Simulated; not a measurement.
# Bands by layer and vacuum level of trilayer CaHBr, part 3 of 3

Wanted: the bands by layer, the work function or ionisation potential, and valence spectra of trilayer CaHBr.

DFT, PBEsol, plane-wave PAW, default files, scalar-relativistic.

So far, gap on the k-mesh (eV): step 3 (relaxing the atoms) 3.62.

## (4) Bands by layer (continued)

The planar mean, electrostatic potential oscillates, so the rows of the table below give means over windows of 1 Å about each position, cut where the curve ends. Its maxima inside the range that stand out by 2 % of the span (Å: eV): 9.2: -4.31, 10.7: 0.872, 11.3: 0.881, 12.6: -5.61, 14.5: 4.03, 17.7: 0.947, 18.4: 0.947, 21.5: 4.03, 23.4: -5.61, 24.8: 0.881, 25.4: 0.872, 26.8: -4.31. Its minima: 8.6: -7.09, 9.6: -5.56, 11.0: -0.128, 12.3: -5.96, 13.2: -7.69, 15.7: -7.71, 18.1: -0.0448, 20.3: -7.71, 22.8: -7.69, 23.7: -5.96, 25.1: -0.128, 26.4: -5.56, 27.4: -7.09.

From the valence-band maximum. Table of planar mean, electrostatic potential by z; means over each step:

z (Å), planar mean, electrostatic potential (eV) and a bar from the least value:
```
        0       6.54 ##############################
        1       6.54 ##############################
        2       6.54 ##############################
        3       6.54 ##############################
        4       6.54 ##############################
        5       6.54 ##############################
        6       6.51 ##############################
        7       5.92 #############################
        8      -1.72 ###########
        9      -5.55 ###
       10      -3.43 ########
       11       0.46 ################
       12      -3.86 #######
       13      -6.78 
       14      -0.59 ##############
       15      -0.58 ##############
       16      -6.77 
       17      -3.90 #######
       18       0.46 ################
       19      -3.62 #######
       20      -6.73 
       21      -1.05 #############
       22      -0.15 ###############
       23      -6.80 
       24      -4.12 ######
       25       0.45 ################
       26      -3.18 ########
       27      -5.48 ###
       28      -2.22 ##########
       29       5.84 ############################
       30       6.51 ##############################
       31       6.53 ##############################
       32       6.54 ##############################
       33       6.54 ##############################
       34       6.54 ##############################
       35       6.54 ##############################
```

The intensity has structure finer than the step of the table below, so its rows give means over 2 eV, whole bins alone (the curve runs from -21.9 to 1.44 eV). Peaks (eV: height): Br K-beta valence -1.9: 100.0; Br K-beta valence, E along x -2.0: 102; Br K-beta valence, E along y -2.0: 102; Br K-beta valence, E along z -1.8: 96.6; Br L3-N1 -13.7: 99.9.

Shapes are the site's partial DOS without matrix elements, which overweights lines from ligand s bands. Intensity against emission energy less the core level's binding energy, zero at the valence-band maximum; means over each step; values in % of the unpolarised maximum:

```csv
emission energy less the core level's binding energy (eV),Br K-beta valence,"Br K-beta valence, E along x","Br K-beta valence, E along y","Br K-beta valence, E along z",Br L3-N1
-20,1.08,1.13,1.13,0.964,3.87
-18,1.18,1.22,1.22,1.11,7.55
-16,1.41,1.43,1.43,1.37,25.0
-14,1.89,1.91,1.91,1.86,83.7
-12,2.64,2.67,2.67,2.59,39.8
-10,4.11,4.16,4.16,4.01,9.90
-8,7.53,7.65,7.65,7.30,4.21
-6,18.2,18.5,18.5,17.5,2.54
-4,54.6,56.2,56.2,51.4,3.02
-2,94.0,95.6,95.6,90.9,2.59
0,54.7,51.5,51.5,61.2,1.21
```

Shapes are the site's partial DOS without matrix elements, which overweights lines from ligand s bands. Emission peaks, by row:

```csv
line,energy (eV),height (%)
Br K-beta valence,-1.882,100
"Br K-beta valence, E along x",-1.932,101.9
"Br K-beta valence, E along y",-1.932,101.9
"Br K-beta valence, E along z",-1.782,96.57
Br L3-N1,-13.68,100
```

The spectra weight each projected shell by its atomic cross section (Dirac–Hartree–Slater) and angular factor, for unpolarised light with the analyser at 45° from the beam. Broadening, on top of any smearing of the DOS itself: a Gaussian of 0.15 eV and a Lorentzian of 0.05 eV plus 0.08 times the binding energy (full widths), Fermi edge at 20 K. Each atom is damped by exp[−depth/(λ cos θ)], θ = 75° from the normal, λ from the universal curve. Curves are cut 10 eV under the photon energy, above any shell that the free atom's threshold puts out of reach, or at the lower edge of the window: 11.2 eV at 21.2 eV, 21.9 eV at 100 eV, 21.9 eV at 1253.6 eV, 21.9 eV at 1486.7 eV and 21.9 eV at 9251.7 eV. A star in tables and legends marks shells that hold the states left over by the projection (1.7 % of the filled ones), a stand-in for orbitals that the files don't project on. Dipole terms alone, which is rough above 3 keV; no background, satellites or final-state effects.

How the area divides among the shells (%):

```csv
shell,21.2 eV,100 eV,1253.6 eV,1486.7 eV,9251.7 eV
Br 4s,0.0,13.2,15.2,16.5,44.6
Br 4p,84.0,22.8,36.0,37.0,35.6
Ca 3p,0.0,57.3,48.2,45.9,19.0
H 1s,10.2,1.0,0.0,0.0,0.0
Ca 3d*,5.7,5.4,0.1,0.1,0.0
```

Cross sections used, in Mb an electron:

```csv
shell,21.2 eV,100 eV,1253.6 eV,1486.7 eV,9251.7 eV
Br 4s,-,0.072,0.0017,0.0013,2.9e-5
Br 4p,3.2,0.032,0.0013,8.7e-4,6.5e-6
Ca 3p,-,0.22,0.0018,0.0011,3.2e-6
H 1s,1.9,0.019,5.4e-6,3.0e-6,6.0e-9
Ca 3d*,3.3,0.23,6.2e-5,3.2e-5,1.3e-8
```

Regions along c: top from 25.7 to 31.6 Å, middle from 16.1 to 19.9 Å.

States with weight above 0.08 nearest the zero at M of the zone, within the window kept, -4.2 to 6.1 eV (levels that the program groups as degenerate share a row):

```csv
E (eV),"weight, total","weight, top","weight, middle"
-2.57,2.00,0.96,0.01
-2.57,2.00,0.96,0.00
-2.30,2.00,0.02,0.43
-2.25,2.00,0.00,0.45
-2.21,2.00,0.02,0.24
-2.17,2.00,0.00,0.41
-1.55,2.00,0.95,0.00
-1.18,2.00,0.08,0.93
-1.09,2.00,0.16,0.01
-1.01,2.00,0.08,0.80
```

States with weight above 0.08 nearest the zero at Γ of the zone, within the window kept, -4.2 to 6.1 eV (levels that the program groups as degenerate share a row):

```csv
E (eV),"weight, total","weight, top","weight, middle"
-1.06,2.00,0.99,0.00
-1.06,2.00,0.99,0.00
-0.94,2.00,0.01,0.20
-0.93,2.00,0.00,0.20
-0.92,1.00,0.18,0.23
-0.50,1.00,0.00,0.95
-0.45,1.00,0.10,0.00
-0.45,1.00,0.10,0.02
-0.41,1.00,0.18,0.03
0.00,1.00,0.07,0.26
```

States with weight above 0.08 nearest the zero at X of the zone, within the window kept, -4.2 to 6.1 eV (levels that the program groups as degenerate share a row):

```csv
E (eV),"weight, total","weight, top","weight, middle"
-3.28,2.00,0.77,0.06
-2.42,2.00,0.16,0.67
-2.07,2.00,0.34,0.17
-1.73,2.00,0.36,0.34
-1.53,2.00,0.00,0.31
-1.53,2.00,0.00,0.13
-1.07,2.00,0.99,0.00
-0.81,2.00,0.22,0.59
-0.48,2.00,0.29,0.08
-0.20,2.00,0.13,0.60
```

The largest force component on a free atom is 0.073 eV/Å. The relaxation held a dispersion term that this run leaves out, so the two needn't agree; the term doesn't enter the levels.

## (5) Results

| Quantity | Value |
| --- | --- |
| ionisation potential | 6.54 eV |
| electron affinity (Kohn–Sham) | 2.92 eV |

**Reading.** The valence top of trilayer CaHBr lies 6.54 eV below the vacuum and the lowest empty level 2.92 eV. At 21.2 eV the valence spectrum has its highest listed peaks within 10.8 eV at 0.5 eV (Br 4p), 1.4 eV (Br 4p) and 1.9 eV (Br 4p). At 1486.7 eV the valence spectrum has its highest listed peaks within 13 eV at 0.5 eV (Br 4p), 1.5 eV (Br 4p) and 1.9 eV (Br 4p), and the deeper Ca 3p line at 19.8 eV is higher still (without the spin–orbit splitting that a measurement shows). The shell named is the one with most of the intensity, cross sections included, not always the one with most states there. In the main run, from 1486.7 eV towards hard X-rays the Br 4s share grows by 28 points, as its cross section falls more slowly with photon energy than those of the shells it gains on. The in-plane lattice is the parent's, not this functional's own, and band edges are sensitive to such strain. The affinity uses the Kohn–Sham gap, which is too small, so the true affinity is lower and the true ionisation potential usually higher.

Measured cost of the runs behind these results (CaHBr, cutoff 420 eV), all on 2 threads of Arm Neoverse V1, shared host:

| run | level | atoms | k-mesh | wall time |
| --- | --- | --- | --- | --- |
| SCF | PBEsol | 6 | 6×6×4 | 2.4 s |
| relaxation of atoms | PBEsol+D3(BJ) | 18 | 6×6×1 | 1.9 min |
| SCF, states at listed k-points, fields at the nuclei and DOS | PBEsol | 18 | 8×8×1 | 81 s |

[Logs are printed without paths, hosts, clocks, repeated set-up lines and the standing remarks that a program may print on its own settings, such as how far it seeks lower states.]

[Hosts, paths, dates, database ids (printed as entryN), source tags and the programs' standing remarks are cut or masked in the printed files.]

[Maps of the electrostatic potential energy from the program leave out the sawtooth potential of an applied field or a dipole correction, so their vacuum need not be flat; work functions include it.]
